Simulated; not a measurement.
**The GaAs/GaP superlattice along [001]: levels across the interface**

How do the two sides of the GaAs/GaP superlattice along [001] line up?

Method: DFT, LDA, plane-wave PAW, default files, scalar-relativistic.

Report form: the programs' logs are mostly left out.

## 1. Set-up

The cell holds 16 atoms: 8 Ga, 4 As and 4 P. Cell: a = 3.854 Å, b = 3.854 Å, c = 22.655 Å, α = 90.0°, β = 90.0°, γ = 90.0°. It derives from GaAs and GaP. How the cell was made: superlattice; lower half GaAs; upper half GaP; 8 atomic planes a side; in-plane lattice 5.4505 Å as the cubic edge. The structure's axis is c.

## 2. Relaxation

Atoms near a foreign or missing neighbour move off the ideal sites, so they are relaxed first.

File input.yaml:

```yaml
crystal:
  lattice:
    - [3.8540855109, 0.0, 0.0]
    - [0.0, 3.8540855109, 0.0]
    - [0.0, 0.0, 22.65544]
  atoms:
    - { symbol: Ga, position: [0.0, 0.0, 0.0] }
    - { symbol: As, position: [0.5, 0.0, 0.0648544014] }
    - { symbol: Ga, position: [0.5, 0.5, 0.1297088028] }
    - { symbol: As, position: [0.0, 0.5, 0.1945632042] }
    - { symbol: Ga, position: [0.0, 0.0, 0.2594176057] }
    - { symbol: As, position: [0.5, 0.0, 0.3242720071] }
    - { symbol: Ga, position: [0.5, 0.5, 0.3891264085] }
    - { symbol: As, position: [0.0, 0.5, 0.4539808099] }
    - { symbol: Ga, position: [0.0, 0.0, 0.5188352113] }
    - { symbol: P, position: [0.5, 0.0, 0.5789808099] }
    - { symbol: Ga, position: [0.5, 0.5, 0.6391264085] }
    - { symbol: P, position: [0.0, 0.5, 0.6992720071] }
    - { symbol: Ga, position: [0.0, 0.0, 0.7594176057] }
    - { symbol: P, position: [0.5, 0.0, 0.8195632042] }
    - { symbol: Ga, position: [0.5, 0.5, 0.8797088028] }
    - { symbol: P, position: [0.0, 0.5, 0.9398544014] }
kpoints:
  mp_grid: { grid: [6, 6, 1] }
scf:
  occupations: { method: fermi_dirac, width: 0.02 }
  n_extra_bands: 16
hamiltonian:
  xc: lda
  pseudopotentials: { kind: paw }
output:
  forces: true
relax:
  f_tol: 0.03
  max_steps: 40
  cell: { fix: [a, b, angles] }
```

On the command line:

```
$ dft run input.yaml --threads 4 --pin off --max-ram 10240MiB --backend cpu --events-out ev --progress --plain --runs-dir out
```

Wall time 38 s (4 threads of Arm Neoverse V1, shared host); peak memory 1.1 GiB.

Relaxation path:

| step | energy less that of the first step (eV) | largest force component (eV/Å) | pressure (GPa) | volume (Å³) |
| --- | --- | --- | --- | --- |
| 1 | 0.0000 | 0.0470 | -1.10 | 336.52 |
| 2 | -0.0805 | 0.0387 | 0.79 | 328.90 |
| 3 | -0.0810 | 0.0031 | 0.85 | 328.67 |
| 4* | -0.0793 | 0.0031 | 0.85 | 328.67 |

Relaxation steps marked * repeat the geometry before them on a plane-wave basis chosen anew for their cell, so energy and pressure can jump there.

The run keeps the 8 symmetry operations that it works with, so distortions that break them were not tested.

| cell as run | before | after | change |
| --- | --- | --- | --- |
| a (Å) | 3.854 | 3.854 | +0.0 % |
| b (Å) | 3.854 | 3.854 | +0.0 % |
| c (Å) | 22.655 | 22.126 | -2.3 % |
| volume (Å³/atom) | 21.03 | 20.54 | -2.3 % |

Numbers from this step:

```
free energy         : -51660.0658 eV
Fermi energy        : 8.602 eV
gap by band count   : 1.105 eV
symmetry operations : 8
pressure            : 0.8490 GPa
```

The relaxation ends with a largest force component of 0.0031 eV/Å.

## 3. Layer-resolved bands, DOS and potential

The main run: states along the in-plane path, weighed by the side they lie on, with the projected DOS and the planar potential.

File input.yaml:

```yaml
crystal:
  lattice:
    - [3.8540855109, 0.0, 0.0]
    - [0.0, 3.8540855109, 0.0]
    - [0.0, 0.0, 22.1264807533]
  atoms:
    - { symbol: Ga, position: [0.0, 0.0, 0.0004492597] }
    - { symbol: As, position: [0.5, 0.0, 0.0652223214] }
    - { symbol: Ga, position: [0.5, 0.5, 0.1298965137] }
    - { symbol: As, position: [0.0, 0.5, 0.1946580587] }
    - { symbol: Ga, position: [0.0, 0.0, 0.2594176057] }
    - { symbol: As, position: [0.5, 0.0, 0.3241771526] }
    - { symbol: Ga, position: [0.5, 0.5, 0.3889386976] }
    - { symbol: As, position: [0.0, 0.5, 0.4536128899] }
    - { symbol: Ga, position: [0.0, 0.0, 0.5183859517] }
    - { symbol: P, position: [0.5, 0.0, 0.578616301] }
    - { symbol: Ga, position: [0.5, 0.5, 0.6389358427] }
    - { symbol: P, position: [0.0, 0.5, 0.6991738273] }
    - { symbol: Ga, position: [0.0, 0.0, 0.7594176057] }
    - { symbol: P, position: [0.5, 0.0, 0.819661384] }
    - { symbol: Ga, position: [0.5, 0.5, 0.8798993686] }
    - { symbol: P, position: [0.0, 0.5, 0.9402189103] }
kpoints:
  mp_grid: { grid: [6, 6, 2] }
scf:
  occupations: { method: fermi_dirac, width: 0.02 }
  n_extra_bands: 17
hamiltonian:
  xc: lda
  pseudopotentials: { kind: paw }
output:
  forces: true
  stress: true
  write_potential: true
  volumetric_format: []
  efg: { contact_densities: true }
  dos:
    projected: true
    de: 0.05
    e_range: [-30, 12]
    nscf_kmesh: { grid: [10, 10, 2] }
    method: { smearing: { sigma: 0.1, scheme: gaussian } }
  eigenstates:
    kpoints:
      - [0.5, 0.5, 0.0]
      - [0.46428571, 0.46428571, 0.0]
      - [0.42857143, 0.42857143, 0.0]
      - [0.39285714, 0.39285714, 0.0]
      - [0.35714286, 0.35714286, 0.0]
      - [0.32142857, 0.32142857, 0.0]
      # [... 26 more points ...]
      - [0.5, 0.4, 0.0]
      - [0.5, 0.45, 0.0]
    e_range: [-8.0, 6.0]
    unfold:
      supercell_matrix: [[1, 0, 0], [0, 1, 0], [0, 0, 1]]
      layers: { axis: 3, edges: [0.13456, 0.31942, 0.63927, 0.81942] }
```

Wall time 2.3 min (4 threads); peak memory 1.8 GiB.

Numbers from this step:

| Item | Value |
| --- | --- |
| free energy | -51660.0708 eV |
| Fermi energy | 8.598 eV |
| pressure | 0.8597 GPa |
| gap on the k-mesh | 1.105 eV |
| zero of energy | valence-band maximum |
| share of occupied states in no projected shell | 0.0023 of the occupied states in the window |

A(k,E), total over k along the path and E. Zero: valence-band maximum.

Ten even steps from '_' (0.2 eV⁻¹) to '@' (12.9 eV⁻¹), each cell a mean:
```
____::::----::====**++--++========--..____________..::::::::::::==____
::--::::====**====--++**----==----::......::::::::::::..==--..__..==::
##==--======::..__..--++++==--==++==--==--::::--====--++==--::::..--##
..--====::..__....____::==------======--====::::....::....--******--..
----::......____________::==--==::..........::::..::__________::------
....______________________..::..________________..________________....
____________________________..________________________________________
______________________....------........______________________________
__________________..::----==--======--::::::::....____________________
______________..------::--::::::::::----==----==++++..________________
____________::====--==++::::--::::--::====************==..____________
________..====::..::::..--++++++========++--==--..::++****==..________
....::++##++--==--::--==++======++----::..::__..====--==--++**++::....
**%%@@**--::::..::====++==------==++....____::::....::==++--==##@@%%**
@@%%++====::::--++==++::..______..::==::::::........::::++##++--==%%@@
======------========..____..::..____::::..____......______..==++==--==
____..::::::--::::____......__..::..__::..::____________________..____
__________..::..__..::____________....__..__..________________________
__________::....::..__________________::__::__..______________________
______..--..::..______............______::__::::::::::::::..__________
....--==--::..::::::......______....::::..--::--========++++**==::....
**##**==--::::........______________....::::----::::::::::::--++####**
```
Columns: k along the path (Å⁻¹) from 0 to 2.78; rows upwards: E (eV) from -7.15 to 3.54.

A(k,E), GaAs middle over k along the path and E. Zero: valence-band maximum.

Ten even steps from '0' (0.04 eV⁻¹) to '9' (2.41 eV⁻¹), each cell a mean:
```
00222314336444344300000000121222400
23224464433643433111122221113310142
74343321012464445344321223244322137
13432101000034443331222100211366631
33211100000002221001112111000002333
11000000000000100000000010000000001
00000000000000100000000000000000000
00000000000124442221100000000000000
00000000023443345432233221000000000
00000001333222222223334677200000000
00000034333422322334475323951000000
00002542122135664544412100267510000
11367534324565455220010133233476211
79942221254421012411002201234346997
97444324533000000142221111123654479
22333333220001110012100111000013322
00011122100110001102110000000000000
00000121011000000110201000000000000
00001210210000000002021100000000000
00013121000111111000202222233210000
22443222221110001122133455556677422
77432211111000000011223322222112577
```
Columns: k along the path (Å⁻¹) from 0 to 2.78; rows upwards: E (eV) from -7.15 to 3.54.

A(k,E), GaP middle over k along the path and E. Zero: valence-band maximum.

Values in eV⁻¹, 12 rows by 16 columns, each cell a mean:
```
0.44 0.72 0.99 1.13 1.56 1.08 1.06 0.95 0.51 0.26 0.31 0.42 0.67 0.75 0.57 0.49
1.10 0.94 0.78 0.37 0.63 1.24 0.89 1.04 0.85 0.78 0.77 0.79 0.89 1.01 0.92 1.06
0.72 0.55 0.26 0.13 0.08 0.57 1.12 0.86 0.56 0.48 0.43 0.33 0.13 0.19 0.59 0.71
0.09 0.07 0.05 0.04 0.06 0.12 0.29 0.18 0.10 0.07 0.08 0.08 0.04 0.04 0.06 0.09
0.04 0.04 0.04 0.08 0.35 0.62 0.83 0.78 0.61 0.28 0.13 0.10 0.06 0.04 0.04 0.04
0.05 0.06 0.17 0.72 0.84 0.91 0.69 0.70 0.75 1.11 1.32 1.32 0.48 0.12 0.06 0.05
0.17 0.47 1.14 0.84 0.68 0.85 1.13 1.05 0.96 1.00 0.88 0.95 1.28 1.06 0.43 0.17
1.66 1.59 0.76 0.62 0.98 1.21 1.03 1.08 0.80 0.44 0.52 0.41 0.98 1.14 1.48 1.64
1.23 0.92 0.94 1.16 0.91 0.38 0.42 0.42 0.60 0.50 0.25 0.30 0.28 0.71 1.09 1.26
0.12 0.19 0.43 0.44 0.38 0.24 0.09 0.20 0.34 0.38 0.23 0.08 0.08 0.09 0.12 0.11
0.08 0.23 0.53 0.40 0.24 0.28 0.31 0.29 0.29 0.37 0.50 0.53 0.52 0.35 0.12 0.08
0.89 1.08 0.73 0.54 0.41 0.24 0.18 0.22 0.44 0.73 0.94 1.04 1.08 1.26 1.33 0.90
```
Columns: k along the path (Å⁻¹) from 0 to 2.78; rows upwards: E (eV) from -7.15 to 3.54.

Peaks of A(k,E) at the labelled points: for each region the eleven nearest the zero at most, each over 6 % of that point's highest, less those above the energy where the solved bands run out; weight and spread sum the levels within three half widths or 0.3 eV, so near peaks share levels. Peaks of the spectral function, the first 40 of 84 rows:

| point | weight on | E (eV) | A (1/eV) | weight near the peak | rms spread of levels (eV) |
| --- | --- | --- | --- | --- | --- |
| M | total | -7.03 | 10.07 | 8 | 0.153 |
| M | total | -3.79 | 9.537 | 12 | 0.208 |
| M | total | -3.43 | 17.2 | 11 | 0.204 |
| M | total | -2.99 | 10.54 | 8 | 0.204 |
| M | total | 1.23 | 5.86 | 4 | 0.118 |
| M | total | 1.41 | 5.961 | 4 | 0.118 |
| M | total | 2.37 | 11.31 | 8 | 0.119 |
| M | total | 2.55 | 11.28 | 8 | 0.119 |
| M | GaAs middle | -6.87 | 2.785 | 1.426 | 0.06 |
| M | GaAs middle | -3.39 | 3.379 | 2.683 | 0.23 |
| M | GaAs middle | -2.99 | 2.348 | 1.779 | 0.19 |
| M | GaAs middle | 1.23 | 1.078 | 0.73 | 0.118 |
| M | GaAs middle | 1.41 | 1.077 | 0.73 | 0.118 |
| M | GaAs middle | 2.37 | 2.039 | 1.451 | 0.118 |
| M | GaAs middle | 2.55 | 2.063 | 1.451 | 0.118 |
| M | GaP middle | -3.81 | 2.601 | 2.172 | 0.2 |
| M | GaP middle | -3.45 | 2.698 | 1.855 | 0.174 |
| M | GaP middle | -2.99 | 1.517 | 1.094 | 0.204 |
| M | GaP middle | 1.23 | 1.043 | 0.721 | 0.118 |
| M | GaP middle | 1.41 | 1.09 | 0.721 | 0.118 |
| M | GaP middle | 2.37 | 2.123 | 1.478 | 0.117 |
| M | GaP middle | 2.55 | 2.071 | 1.478 | 0.117 |
| Γ | total | -2.69 | 6.665 | 6 | 0.248 |
| Γ | total | -2.47 | 6.69 | 4 | 0.121 |
| Γ | total | -1.89 | 11.48 | 6 | 0.068 |
| Γ | total | -0.77 | 8.008 | 4 | 0.061 |
| Γ | total | -0.01 | 5.823 | 3 | 0.086 |
| Γ | total | 1.13 | 7.473 | 4 | 0.117 |
| Γ | total | 1.63 | 4.721 | 4 | 0.217 |
| Γ | total | 1.91 | 6.087 | 5 | 0.252 |
| Γ | total | 2.29 | 5.968 | 6 | 0.318 |
| Γ | total | 2.69 | 5.596 | 6 | 0.315 |
| Γ | total | 3.05 | 6.224 | 6 | 0.289 |
| Γ | GaAs middle | -2.45 | 1.816 | 0.788 | 0.044 |
| Γ | GaAs middle | -1.89 | 2.284 | 1.152 | 0.062 |
| Γ | GaAs middle | -0.79 | 1.279 | 0.62 | 0.06 |
| Γ | GaAs middle | -0.01 | 1.539 | 0.783 | 0.077 |
| Γ | GaAs middle | 1.13 | 0.683 | 0.376 | 0.136 |
| Γ | GaAs middle | 1.39 | 0.667 | 0.459 | 0.196 |
| Γ | GaAs middle | 1.91 | 1.587 | 1.157 | 0.209 |

The DOS has structure finer than the step of the table below, so its rows give means over 1 eV, whole bins alone (the curve runs from -16.9 to 3.28 eV). Peaks (eV: height): total -14.9: 299; Ga 4p -3.9: 3.17, -2.9: 3.81, -1.9: 3.41, 2.3: 4.52; P 3p -6.9: 4.03, -2.5: 4.08, -2.0: 4.32, -1.3: 3.07; As 4p -6.7: 3.18, -2.9: 3.74, -1.8: 3.93, -1.3: 3.69; Ga 4s -10.9: 1.24, -6.8: 6.63, -5.4: 1.11, 2.3: 2.93.

Table of DOS by E, zero at the valence-band maximum; means over each step; 7 of 8 lines; values in states/eV/cell:

| E (eV) | total | Ga 4p | P 3p | As 4p | Ga 4s | As 4s | P 3s |
| --- | --- | --- | --- | --- | --- | --- | --- |
| -16 | 0 | 0 | 0 | 0 | 0 | 0 | 0 |
| -15 | 80.0 | 0.117 | 0.170 | 0.149 | 0.0308 | 0.284 | 0.237 |
| -14 | 0 | 0 | 0 | 0 | 0 | 0 | 0 |
| -13 | 0.846 | 0.102 | 0.00892 | 0.0142 | 0.288 | 0.271 | 0.145 |
| -12 | 3.55 | 0.745 | 0.0730 | 0.0861 | 0.835 | 1.05 | 0.638 |
| -11 | 7.64 | 1.79 | 0.141 | 0.121 | 1.07 | 2.58 | 1.60 |
| -10 | 3.97 | 1.09 | 0.0501 | 0.0195 | 0.239 | 0.711 | 1.68 |
| -9 | 0 | 0 | 0 | 0 | 0 | 0 | 0 |
| -8 | 0 | 0 | 1.0e-4 | 1.7e-5 | 1.4e-4 | 0 | 0 |
| -7 | 7.11 | 0.611 | 1.69 | 1.42 | 3.03 | 0.125 | 0.172 |
| -6 | 4.51 | 0.486 | 0.897 | 1.06 | 1.53 | 0.233 | 0.252 |
| -5 | 2.17 | 0.245 | 0.501 | 0.474 | 0.586 | 0.163 | 0.172 |
| -4 | 7.17 | 2.28 | 2.27 | 1.77 | 0.468 | 0.139 | 0.156 |
| -3 | 10.5 | 3.33 | 3.46 | 2.96 | 0.431 | 0.121 | 0.129 |
| -2 | 10.2 | 2.94 | 3.45 | 3.32 | 0.220 | 0.0652 | 0.0640 |
| -1 | 5.63 | 1.34 | 1.66 | 2.42 | 0.0738 | 0.0264 | 0.0206 |
| 0 | 0.669 | 0.110 | 0.168 | 0.375 | 0.00187 | 7.6e-4 | 6.5e-4 |
| 1 | 0.822 | 0.302 | 0.0725 | 0.0471 | 0.171 | 0.0658 | 0.0861 |
| 2 | 8.31 | 2.59 | 1.01 | 0.883 | 1.80 | 0.536 | 0.613 |

Simulated valence spectra by photon energy, shown to 13 eV, since a deeper line would dwarf them at some energies; the 100 % can be that line's tail at the edge; this run's widths, added to any smearing of the DOS itself: Gaussian 0.45 eV, Lorentzian 0.2 eV plus 0.05 an eV of depth. Intensity against binding energy, zero at the valence-band maximum; values in % of the maximum within 13 eV:

| binding energy (eV) | 21.2 eV | 60 eV | 250 eV | 1486.7 eV | 5414.7 eV |
| --- | --- | --- | --- | --- | --- |
| -1 | 2.09 | 2.17 | 1.88 | 2.80 | 1.57 |
| 0 | 12.7 | 4.78 | 3.57 | 8.87 | 6.05 |
| 1 | 63.0 | 19.3 | 11.8 | 38.0 | 27.8 |
| 2 | 99.3 | 34.7 | 19.4 | 61.7 | 46.0 |
| 3 | 90.6 | 34.0 | 19.0 | 61.0 | 48.2 |
| 4 | 58.9 | 25.7 | 14.8 | 45.4 | 37.9 |
| 5 | 20.1 | 14.2 | 9.38 | 27.1 | 27.8 |
| 6 | 30.2 | 20.5 | 13.3 | 44.6 | 50.6 |
| 7 | 34.6 | 25.8 | 16.2 | 54.4 | 63.9 |
| 8 | 4.66 | 11.1 | 9.72 | 15.3 | 11.8 |
| 9 | 2.74 | 14.4 | 13.0 | 18.9 | 13.4 |
| 10 | 8.16 | 34.0 | 27.1 | 58.0 | 55.3 |
| 11 | 9.31 | 49.9 | 41.4 | 92.4 | 98.4 |
| 12 | - | 56.0 | 51.9 | 77.5 | 61.5 |

Maxima picked by a test of local sharpness, so broad peaks and shoulders can be missing; peaks within 0.45 eV of a curve's cut are left out. Valence peaks, by row:

| photon energy (eV) | binding energy (eV) | height (% of the maximum within 13 eV) | main shell | its share (%) |
| --- | --- | --- | --- | --- |
| 21.2 | 10.6 | 11.24 | Ga 4p | 63.47 |
| 21.2 | 6.65 | 45.07 | As 4p | 68.5 |
| 21.2 | 2.6 | 100 | As 4p | 61.73 |
| 21.2 | 2.05 | 99.55 | As 4p | 63.41 |
| 60 | 14.95 | 1420 | Ga 3d | 99.79 |
| 60 | 6.7 | 29.38 | P 3p | 37.13 |
| 60 | 2.65 | 35.85 | P 3p | 64.9 |
| 250 | 14.95 | 1447 | Ga 3d | 99.9 |
| 250 | 6.7 | 18.14 | Ga 3d | 36 |
| 250 | 2.65 | 20.02 | P 3p | 40.36 |
| 1487 | 14.95 | 1273 | Ga 3d | 99.36 |
| 1487 | 10.9 | 93.12 | As 4s | 33.99 |
| 1487 | 6.7 | 66.48 | Ga 4s | 46.74 |
| 1487 | 2.7 | 64.99 | As 4p | 46.51 |
| 5415 | 14.95 | 241.8 | Ga 3d | 95.58 |
| 5415 | 10.85 | 100 | As 4s | 55.56 |
| 5415 | 6.7 | 79.1 | Ga 4s | 66.38 |
| 5415 | 2.75 | 50.52 | As 4p | 48.15 |

The planar mean, electrostatic potential oscillates, so the rows of the table below give means over windows of 2.88 Å about each position, cut where the curve ends. Its maxima inside the range that stand out by 2 % of the span (Å: eV): 1.5: -0.434, 4.3: -0.433, 7.2: -0.455, 10.0: -0.423, 13.7: -2.86, 16.4: -2.87, 19.9: -2.87. Its minima: 2.8: -2.83, 5.8: -2.83, 8.6: -2.83, 12.8: -6.41, 15.5: -6.42, 18.1: -6.42, 20.8: -6.42.

From the valence-band maximum. Table of planar mean, electrostatic potential by z; means over each step:

| z (Å) | planar mean, electrostatic potential (eV) |
| --- | --- |
| 1.44 | -2.14 |
| 4.32 | -2.13 |
| 7.20 | -2.13 |
| 10.08 | -2.14 |
| 12.96 | -3.93 |
| 15.84 | -3.94 |
| 18.72 | -3.95 |
| 21.60 | -4.51 |

Shapes are the site's partial DOS without matrix elements, which overweights lines from ligand s bands. The intensity by emission energy less the core level's binding energy, zero at the valence-band maximum; read off at these points; 7 of 15 lines; values in % of the unpolarised maximum:

| emission energy less the core level's binding energy (eV) | Ga K-beta valence | Ga K-beta valence, E along x | Ga K-beta valence, E along y | Ga K-beta valence, E along z | Ga L3-N1 | As K-beta valence | As K-beta valence, E along x |
| --- | --- | --- | --- | --- | --- | --- | --- |
| -16.0 | 4.70 | 4.68 | 4.68 | 4.76 | 2.18 | 2.89 | 2.86 |
| -15.0 | 6.86 | 6.82 | 6.82 | 6.95 | 3.65 | 3.87 | 3.82 |
| -14.0 | 9.83 | 9.76 | 9.76 | 9.97 | 6.32 | 4.15 | 4.10 |
| -13.0 | 17.0 | 16.9 | 16.9 | 17.3 | 16.5 | 4.78 | 4.72 |
| -12.0 | 30.0 | 29.7 | 29.7 | 30.5 | 30.8 | 6.15 | 6.06 |
| -11.0 | 41.1 | 40.8 | 40.8 | 41.7 | 34.9 | 7.49 | 7.36 |
| -10.8 | 41.6 | 41.4 | 41.4 | 42.2 | 33.1 | 7.72 | 7.59 |
| -10.7 | 41.6 | 41.3 | 41.3 | 42.1 | 31.9 | 7.83 | 7.70 |
| -10.0 | 35.3 | 35.2 | 35.2 | 35.5 | 20.1 | 8.86 | 8.67 |
| -9.0 | 22.0 | 22.0 | 22.0 | 22.1 | 12.9 | 12.3 | 11.9 |
| -8.0 | 19.2 | 19.2 | 19.2 | 19.3 | 24.6 | 21.0 | 20.3 |
| -7.0 | 26.0 | 26.0 | 26.0 | 26.1 | 88.1 | 37.2 | 36.1 |
| -6.0 | 32.5 | 32.4 | 32.4 | 32.6 | 72.6 | 45.5 | 44.8 |
| -5.0 | 44.5 | 44.4 | 44.4 | 44.7 | 36.6 | 50.7 | 50.2 |
| -4.0 | 75.4 | 75.2 | 75.2 | 75.8 | 25.5 | 70.7 | 70.2 |
| -3.0 | 98.3 | 97.9 | 97.9 | 99.1 | 21.0 | 93.4 | 92.8 |
| -2.7 | 100.0 | 99.5 | 99.5 | 101 | 19.0 | 97.6 | 97.2 |
| -2.0 | 92.2 | 91.9 | 91.9 | 92.8 | 13.4 | 98.9 | 99.5 |
| -1.0 | 60.0 | 60.1 | 60.1 | 59.7 | 6.54 | 77.7 | 80.3 |
| 0.0 | 28.8 | 29.1 | 29.1 | 28.2 | 2.70 | 43.4 | 45.7 |
| 1.0 | 14.2 | 14.3 | 14.3 | 13.9 | 1.60 | 21.5 | 22.6 |

Window up to 3.3 eV. Shell moments, by row:

| element | shell | occupied states an atom | centre of occupied part (eV) | rms width of occupied part (eV) | centre up to the window's top (eV) | rms width up to the window's top (eV) |
| --- | --- | --- | --- | --- | --- | --- |
| Ga | 4s | 1.101 | -7.398 | 2.892 | -4.563 | 5.077 |
| Ga | 4p | 1.899 | -5.097 | 3.759 | -3.212 | 4.605 |
| Ga | 3d | 9.983 | -14.88 | 0.8134 | -14.87 | 0.9048 |
| As | 4s | 1.443 | -10.41 | 2.673 | -8.52 | 5.165 |
| As | 4p | 3.547 | -3.416 | 2.46 | -2.665 | 3.037 |
| P | 3s | 1.316 | -9.93 | 2.716 | -7.772 | 5.279 |
| P | 3p | 3.633 | -3.667 | 2.426 | -2.879 | 3.06 |

The spectra weight each projected shell by its atomic cross section (Dirac–Hartree–Slater) and angular factor, for unpolarised light with the analyser at 54.7° from the beam. Broadening, on top of any smearing of the DOS itself: a Gaussian of 0.45 eV and a Lorentzian of 0.2 eV plus 0.05 times the binding energy (full widths), Fermi edge at 300 K. Curves are cut 10 eV under the photon energy, above any shell that the free atom's threshold puts out of reach, or at the lower edge of the window: 11.2 eV at 21.2 eV, 16.9 eV at 60 eV, 16.9 eV at 250 eV, 16.9 eV at 1486.7 eV and 16.9 eV at 5414.7 eV. Dipole terms alone, which is rough above 3 keV; no background, satellites or final-state effects.

[end of part 1 of 2]

[Logs are printed without paths, hosts, clocks, repeated set-up lines and the standing remarks that a program may print on its own settings, such as how far it seeks lower states.]

[Hosts, paths, dates, database ids (printed as entryN), source tags and the programs' standing remarks are cut or masked in the printed files.]

[Maps of the electrostatic potential energy from the program leave out the sawtooth potential of an applied field or a dipole correction, so their vacuum need not be flat; work functions include it.]
